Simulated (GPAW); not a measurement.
# How little is enough? Convergence of the optics of ZnSe (Stilleite)

Which mesh, basis and number of bands does the spectrum of ZnSe (Stilleite) need?

Calculated with GPAW 26.7.0; DFT, PBE, plane-wave PAW (GPAW data sets), scalar-relativistic, RPA, optical limit.

**1. The structure**

The structure is cubic, space group F-43m (No. 216). Conventional cell: a = 5.668 Å, b = 5.668 Å, c = 5.668 Å, α = 90.00°, β = 90.00°, γ = 90.00°. Nearest to Se lie 4 Zn at 2.45 Å. Nearest to Zn lie 4 Se at 2.45 Å. Farther neighbours and most contacts between anions are not listed.

**2. Ground state**

First the ground state: is it a metal or has it a gap?

Input file gs.py:

```python
from ase import Atoms
from ase.dft.bandgap import bandgap
from gpaw import GPAW, PW, FermiDirac

atoms = Atoms(['Se', 'Zn'],
              cell=[[0.000000000000, 2.833800000000, 2.833800000000],
                    [2.833800000000, 0.000000000000, 2.833800000000],
                    [2.833800000000, 2.833800000000, 0.000000000000]],
              scaled_positions=[[0.750000000000, 0.750000000000, 0.750000000000],
                                [0.000000000000, 0.000000000000, 0.000000000000]],
              pbc=[True, True, True])
atoms.calc = GPAW(mode=PW(500), xc='PBE', kpts={'size': (7, 7, 7), 'gamma': True},
                  occupations=FermiDirac(0.05), maxiter=150, txt='gs.txt')
print('energy (eV)', atoms.get_potential_energy())
print('Fermi level (eV)', atoms.calc.get_fermi_level())
print('valence electrons', atoms.calc.get_number_of_electrons())
print('gap (eV)', bandgap(atoms.calc, output=None)[0])
print('direct gap (eV)', bandgap(atoms.calc, direct=True, output=None)[0])
atoms.calc.write('gs.gpw')
```

Run with:

```sh
$ OMP_NUM_THREADS=1 python gs.py
```

Numbers of over 12 decimals in the logs are rounded to 6 here.

Output:

```text
__  _  _
 | _ |_)|_||  |
 |__||  | ||/\| - 26.7.0

Versions:
  Python: 3.12.14
  ASE:    3.29.0
  Numpy:  2.5.5
  Scipy:  1.18.1
  Libxc:  7.0.0

Input parameters:
  mode=PW(ecut=500.0),
  kpts=MonkhorstPack(size=(7, 7, 7), gamma=True),
  maxiter=150,
  occupations=Occupations(name='fermi-dirac', width=0.05, fixmagmom=False),
  xc=XC(name='PBE')

Diagonalizing LCAO Hamiltonian
Converting LCAO to pw mode

[...]
|          1 |        -2.643 |     2.000 |
|          2 |        -2.643 |     2.000 |
[...]
|         11 |         9.684 |     0.000 |
|         12 |         9.684 |     0.000 |

Gap: 1.298 eV
Transition (v -> c):
  (s=0, k=0, n=8, [0.00, 0.00, 0.00]) -> (s=0, k=0, n=9, [0.00, 0.00, 0.00])
No difference between direct/indirect transitions

--- standard output ---
energy (eV) -6.094547
Fermi level (eV) 4.552242
valence electrons 18.0
gap (eV) 1.297981
direct gap (eV) 1.297981
[key lines of the parts left out:]
Converged in 9 steps
Free energy:      -6.094547
dipole moment: (-7.077853, -7.077853, -7.077853)  # |e|*Ang
```

It took 12 s on 1 thread of Arm Neoverse N1, shared host; peak memory 0.14 GiB.

There is a gap, 1.30 eV on this mesh (points off the mesh can give less), so no carriers' term is needed.

**3. Bands for the response**

The response needs many more empty bands than the density does.

Input file nscf.py:

```python
from ase.dft.bandgap import bandgap
from gpaw import GPAW, FermiDirac

calc = GPAW('gs.gpw').fixed_density(kpts={'size': (11, 11, 11), 'gamma': True}, nbands=52, convergence={'bands': 46},
                                    occupations=FermiDirac(0.001), txt='nscf.txt')
print('gap (eV)', bandgap(calc, output=None)[0])
print('direct gap (eV)', bandgap(calc, direct=True, output=None)[0])
print('top band over the Fermi level (eV)', min(calc.get_eigenvalues(kpt=k)[45] for k in range(len(calc.get_ibz_k_points()))) - calc.get_fermi_level())
calc.write('full.gpw', mode='all')
```

Run with:

```sh
$ OMP_NUM_THREADS=1 python nscf.py
```

Output:

```text
Diagonalizing LCAO Hamiltonian
Converting LCAO to pw mode
convergence criteria:
- Maximum integral of absolute [eigenst]ate change: 4e-08 eV^2 / valence electron
maximum number of iterations: 150

SCF iterations
|iter     |      energy | eigst |  dens |
|iter:   1||             | +4.05 |       |
|iter:   2||             | +2.87 |       |
|iter:   3||             | +2.10 |       |
[...]
|iter:  13||             | -6.36 |       |
|iter:  14||             | -7.06 |       |
|iter:  15||             | -7.49c|       |
SCF steps: 15
  __  _  _
 | _ |_)|_||  |
 |__||  | ||/\| - 26.7.0

Versions:
  Python: 3.12.14
  ASE:    3.29.0
  Numpy:  2.5.5
  Scipy:  1.18.1
  Libxc:  7.0.0

Input parameters:
  mode=PW(ecut=500.0),
  convergence={'bands': 46},
  gpts=array([21, 21, 21]),
  kpts=MonkhorstPack(size=(11, 11, 11), gamma=True),
  maxiter=150,
  nbands=52,
  occupations=Occupations(name='fermi-dirac', width=0.001, fixmagmom=False),
  parallel={},
  xc=XC(name='PBE')

--- standard output ---
gap (eV) 1.297981
direct gap (eV) 1.297981
top band over the Fermi level (eV) 41.897011
```

Wall time 2.7 min (1 thread); peak memory 0.21 GiB.

**4. Dielectric function, RPA**

Transitions between filled and empty bands, summed over the zone, give the optical response, so mesh, band count and broadening shape it.

The induced potential is part of this response.

Input file df.py:

```python
from gpaw.response.df import DielectricFunction

df = DielectricFunction('full.gpw', frequencies={'type': 'nonlinear', 'domega0': 0.03, 'omega2': 8},
                        ecut=60,
                        eta=0.15,
                        nbands=46,
                        txt='df.txt')
for direction in ['x']:
    df.get_dielectric_function(xc='RPA', direction=direction, filename=f'df_{direction}.csv')
```

Run with:

```sh
$ OMP_NUM_THREADS=1 python df.py
```

Output:

```text
Using integrator: PointIntegrator
NonLinearFrequencyDescriptor(from 0.000 to 60.499 eV, 489 points)
Nonperiodic BCs:  [False False False]
Using integrator: PointIntegrator
NonLinearFrequencyDescriptor(from 0.000 to 60.499 eV, 489 points)
Nonperiodic BCs:  [False False False]

Calculating chi0 body with:
    Ground state adapter containing:
    Number of spins: 1
    Number of kpoints: 1331
    Number of irreducible kpoints: 56
    Number of completely occupied states: 9
    Number of partially occupied states: 9

    Linear response parametrization:
    q_c: [0.0, 0.0, 0.0]
[...]
Calculating chi0 optical extensions with:
    Ground state adapter containing:
    Number of spins: 1
    Number of kpoints: 1331
    Number of irreducible kpoints: 56
    Number of completely occupied states: 9
    Number of partially occupied states: 9

    Linear response parametrization:
    Number of frequency points: 489
    Planewave cutoff: 60.0
    Number of bands: 46
    Number of planewaves: 59
    Broadening (eta): 0.15
Integrating chi0 head and wings.

Symmetries of q_c:
    Direct symmetries (Uq -> q): 24
    Indirect symmetries (TUq -> q): 24
In total 48 allowed symmetries.

56 groups of equivalent kpoints. 95.792637% reduction.

Integral kind: spectral function wings
```

It took 20 s on 1 thread; peak memory 0.3 GiB.

The Im ε, E ∥ x has structure finer than the step of the table below, so its rows give means over 0.5 eV, whole bins alone (the curve runs from 0 to 15.0 eV). Peaks (eV: height): 3.38: 6.74, 4.02: 7.69, 5.37: 10.8, 7.55: 6.28.

Sum at mesh points, not converged in k; values under the direct gap are tails of Lorentzian lines. The Im ε, E ∥ x by photon energy; means over each step:

```
photon energy (eV)  Im ε, E ∥ x
               0.5       0.0831
               1.0        0.449
               1.5        0.832
               2.0         1.63
               2.5         1.84
               3.0         3.00
               3.5         5.34
               4.0         6.60
               4.5         5.44
               5.0         7.33
               5.5         10.2
               6.0         9.29
               6.5         4.87
               7.0         5.42
               7.5         5.82
               8.0         4.42
               8.5         3.70
               9.0         2.88
               9.5         2.38
              10.0         2.05
              10.5         2.02
              11.0         1.58
              11.5         1.39
              12.0         1.45
              12.5         1.11
              13.0        0.971
              13.5        0.835
              14.0        0.717
              14.5        0.595
```

**5. K-mesh of the sum at mesh points**

A plain sum over mesh points converges slowly, because sharp features of the joint density of states are sampled at few places.

df.py: that of step 4 with these lines changed.

```diff
@@ -5,3 +5,3 @@
                         eta=0.15,
-                        nbands=46,
+                        nbands=33,
                         txt='df.txt')
```

Each run of this series follows a band step on its own mesh, and only the first axis is run.

```
k-mesh of the sum at mesh points  electronic dielectric constant ε∞, mean over x, y and z (by symmetry where fewer were run)  against the last (%)  curve against the last (%)   time  memory (GiB)
                           4×4×4                                                                                       13.21                +91.49                        82.3   43 s          0.29
                           6×6×6                                                                                       8.406                +21.86                        34.6   74 s          0.29
                           7×7×7                                                                                       7.674                +11.24                        29.6   92 s          0.29
                        11×11×11                                                                                       6.898                 +0.00                         0.0  3 min           0.3
```

The curve's departure is the area between Im ε of a run and of the last, over the area under the last, as far as both reach. Times are for 1 thread of Arm Neoverse N1, shared host, the bands' step included.

The Im ε has structure finer than the step of the table below, so its rows give means over 0.5 eV, whole bins alone (the curve runs from 0 to 15.0 eV). Peaks (eV: height): 4×4×4 1.31: 22.5, 3.30: 25.4, 5.37: 31.2, 6.99: 6.81; 7×7×7 1.31: 4.34, 2.62: 5.60, 3.43: 9.03, 4.61: 10.9, 5.37: 14.0, 6.07: 7.40, 7.15: 8.43; 11×11×11 3.38: 6.74, 4.02: 7.69, 5.37: 10.8, 7.55: 6.28.

The runs together. Im ε against photon energy; means over each step:

```
photon energy (eV)  4×4×4  7×7×7  11×11×11
               0.5  0.743  0.177    0.0831
               1.0   6.61   1.37     0.449
               1.5   11.2   2.22     0.832
               2.0   1.62  0.765      1.63
               2.5   1.64   3.48      1.84
               3.0   9.69   3.17      3.00
               3.5   15.9   7.22      5.34
               4.0   2.56   3.23      6.60
               4.5   2.33   8.55      5.44
               5.0   12.1   6.62      7.33
               5.5   21.4   10.6      10.2
               6.0   5.33   6.38      9.29
               6.5   2.16   5.19      4.87
               7.0   5.59   7.65      5.42
               7.5   3.86   5.33      5.82
               8.0   3.21   4.32      4.42
               8.5   3.45   3.59      3.70
               9.0   1.89   3.23      2.88
               9.5   2.00   1.88      2.38
              10.0   2.98   1.84      2.05
              10.5   2.28   2.03      2.02
              11.0   3.65   2.00      1.58
              11.5   1.74   1.46      1.39
              12.0   1.17   1.22      1.45
              12.5  0.842   1.13      1.11
              13.0  0.614   1.06     0.971
              13.5  0.848  0.838     0.835
              14.0  0.874  0.709     0.717
              14.5  0.506  0.560     0.595
```

The last two runs still differ by 11.2 %, so the k-mesh of the sum at mesh points isn't converged to 1 % within this series. The curve still moves by 30 % between the last two runs.

**6. Number of bands**

Each empty band adds transitions at higher energy and a little to the static response.

df.py: that of step 5 with these lines changed.

```diff
@@ -5,3 +5,3 @@
                         eta=0.15,
-                        nbands=33,
+                        nbands=12,
                         txt='df.txt')
```

The other runs of the series differ from it in this setting alone.

```
number of bands  electronic dielectric constant ε∞, mean over x, y and z (by symmetry where fewer were run)  against the last (%)     time  memory (GiB)
       12 bands                                                                                       6.593                 -4.43  2.8 min          0.27
       15 bands                                                                                       6.811                 -1.27  2.8 min          0.28
       20 bands                                                                                       6.848                 -0.73  2.8 min          0.28
       31 bands                                                                                       6.882                 -0.24  2.9 min          0.29
       46 bands                                                                                       6.898                 +0.00    3 min           0.3
```

Times are for 1 thread of Arm Neoverse N1, shared host, the bands' step included.

The runs together. Table of Im ε by photon energy; read off at these points:

```
photon energy (eV)  12 bands  20 bands  46 bands
              0.00         0         0         0
              0.10    0.0135    0.0136    0.0137
              0.20    0.0275    0.0277    0.0278
              0.30    0.0423    0.0427    0.0429
              0.40    0.0588    0.0592    0.0595
              0.50    0.0778    0.0784    0.0787
              0.60     0.101     0.101     0.102
              0.70     0.130     0.131     0.131
              0.80     0.171     0.172     0.172
              0.90     0.232     0.234     0.234
              1.00     0.337     0.339     0.340
              1.10     0.540     0.544     0.545
              1.20     0.930     0.936     0.938
              1.30      1.26      1.26      1.27
              1.31      1.26      1.27      1.27
              1.40     0.987     0.993     0.995
              1.50     0.681     0.686     0.687
              1.60     0.582     0.586     0.588
              1.70     0.624     0.629     0.631
              1.80     0.812     0.819     0.822
              1.90      1.26      1.27      1.28
              2.00      2.05      2.06      2.07
              2.06      2.37      2.39      2.39
              2.10      2.29      2.31      2.32
              2.20      1.67      1.68      1.69
              2.30      1.39      1.40      1.40
              2.40      1.56      1.57      1.57
              2.50      1.82      1.83      1.84
              2.60      2.02      2.03      2.04
              2.70      2.31      2.32      2.34
              2.80      2.39      2.41      2.42
              2.90      2.65      2.68      2.69
              3.00      2.74      2.76      2.78
              3.10      2.97      3.00      3.02
              3.20      3.93      3.97      4.00
              3.30      5.68      5.73      5.78
              3.38      6.63      6.67      6.71
              3.40      6.58      6.62      6.66
              3.50      5.28      5.30      5.32
              3.60      4.29      4.32      4.34
              3.70      4.58      4.62      4.65
              3.80      5.37      5.42      5.47
              3.90      6.58      6.63      6.69
              4.00      7.50      7.55      7.60
              4.02      7.58      7.63      7.68
              4.10      7.16      7.19      7.22
              4.20      6.02      6.04      6.06
              4.30      5.33      5.35      5.37
              4.40      5.08      5.11      5.13
              4.50      5.16      5.18      5.22
              4.60      5.35      5.39      5.43
```

From 20 bands on, the result stays within 1 % of the last run, at 95 % of its time.

**7. Local-field cutoff**

This series holds local fields. The dielectric matrix grows with this cutoff, and its cost grows faster.

Input file df.py:

```python
from gpaw.response.df import DielectricFunction

df = DielectricFunction('full.gpw', frequencies={'type': 'nonlinear', 'domega0': 0.03, 'omega2': 8},
                        ecut=10,
                        eta=0.15,
                        nbands=46,
                        txt='df.txt')
for direction in ['x']:
    df.get_dielectric_function(xc='RPA', direction=direction, filename=f'df_{direction}.csv')
```

The other runs of the series differ from it in this setting alone.

```
local-field cutoff  electronic dielectric constant ε∞, mean over x, y and z (by symmetry where fewer were run)  against the last (%)  curve against the last (%)     time  memory (GiB)
             10 eV                                                                                       7.711                +12.18                        17.0    3 min          0.22
             20 eV                                                                                       7.047                 +2.52                         4.2    3 min          0.23
             40 eV                                                                                       6.995                 +1.77                         2.5    3 min          0.24
             60 eV                                                                                       6.898                 +0.36                         0.5    3 min           0.3
            100 eV                                                                                        6.88                 +0.10                         0.1  3.1 min          0.51
            150 eV                                                                                       6.874                 +0.00                         0.0  3.2 min          0.94
```

Times are for 1 thread of Arm Neoverse N1, shared host, the bands' step included.

The Im ε has structure finer than the step of the table below, so its rows give means over 0.5 eV, whole bins alone (the curve runs from 0 to 15.0 eV). Peaks (eV: height): 10 eV 3.38: 7.37, 4.02: 8.58, 5.37: 14.1, 7.04: 8.66; 60 eV 3.38: 6.74, 4.02: 7.69, 5.37: 10.8, 7.55: 6.28; 150 eV 3.38: 6.67, 4.02: 7.61, 5.37: 10.8, 7.55: 6.30.

The runs together. Im ε against photon energy; means over each step:

```
photon energy (eV)   10 eV   60 eV  150 eV
               0.5  0.0885  0.0831  0.0825
               1.0   0.461   0.449   0.447
               1.5   0.854   0.832   0.827
               2.0    1.69    1.63    1.62
               2.5    1.96    1.84    1.82
               3.0    3.32    3.00    2.97
               3.5    5.90    5.34    5.28
               4.0    7.39    6.60    6.53
               4.5    6.29    5.44    5.39
               5.0    9.36    7.33    7.28
               5.5    13.1    10.2    10.2
               6.0    10.7    9.29    9.32
               6.5    6.05    4.87    4.89
               7.0    7.80    5.42    5.43
               7.5    7.09    5.82    5.84
               8.0    4.84    4.42    4.43
               8.5    3.85    3.70    3.71
               9.0    2.81    2.88    2.89
               9.5    2.47    2.38    2.39
              10.0    2.21    2.05    2.05
              10.5    1.90    2.02    2.02
              11.0    1.45    1.58    1.58
              11.5    1.34    1.39    1.39
              12.0    1.28    1.45    1.45
              12.5   0.937    1.11    1.11
              13.0   0.872   0.971   0.971
              13.5   0.757   0.835   0.836
              14.0   0.640   0.717   0.718
              14.5   0.555   0.595   0.596
```

From 60 eV on, the result stays within 1 % of the last run, at 92 % of its time. The whole curve is within 5 % from 20 eV on. The first run holds no local fields at all, since the cutoff lies under the shortest reciprocal vector.

**8. What came out**

```yaml
k_mesh_of_the_sum_at_mesh_points: not converged (6.898, 3 min)
number_of_bands: 20 bands (6.848, 2.8 min)
local_field_cutoff: 60 eV (6.898, 3 min)
```

Settings that hold the static response within 1 %: local-field cutoff: 60 eV; number of bands: 20 bands. Not converged here: k-mesh of the sum at mesh points. The static response is most sensitive to the k-mesh of the sum at mesh points, where the cheapest run is off by 91.5 %. For the whole curve within 5 %: local-field cutoff: 20 eV. Converging each setting alone doesn't prove that they hold together. Convergence concerns the numerics only. Excitons and phonon-assisted transitions are missing; PBE gaps are as a rule too small, which pulls the onset down and ε∞ up. In this version of GPAW the matrix elements of the optical limit are incomplete, which can lower ε − 1 by up to a tenth where first-row anions or d states rule, and shift it by more in d metals. In the base run the sum runs over mesh points 0.17 Å⁻¹ apart with no interpolation, so peaks are partly noise of the mesh; over so small a direct gap single mesh points weigh heavily, so ε∞, n and their changes from run to run can be far off.

[Machine, clock and banner lines and Python warnings are left out of the logs.]

[Logs are printed without paths, hosts, clocks, repeated set-up lines and the standing remarks that a program may print on its own settings, such as how far it seeks lower states.]

[Hosts, paths, dates, database ids (printed as entryN), source tags and the programs' standing remarks are cut or masked in the printed files.]
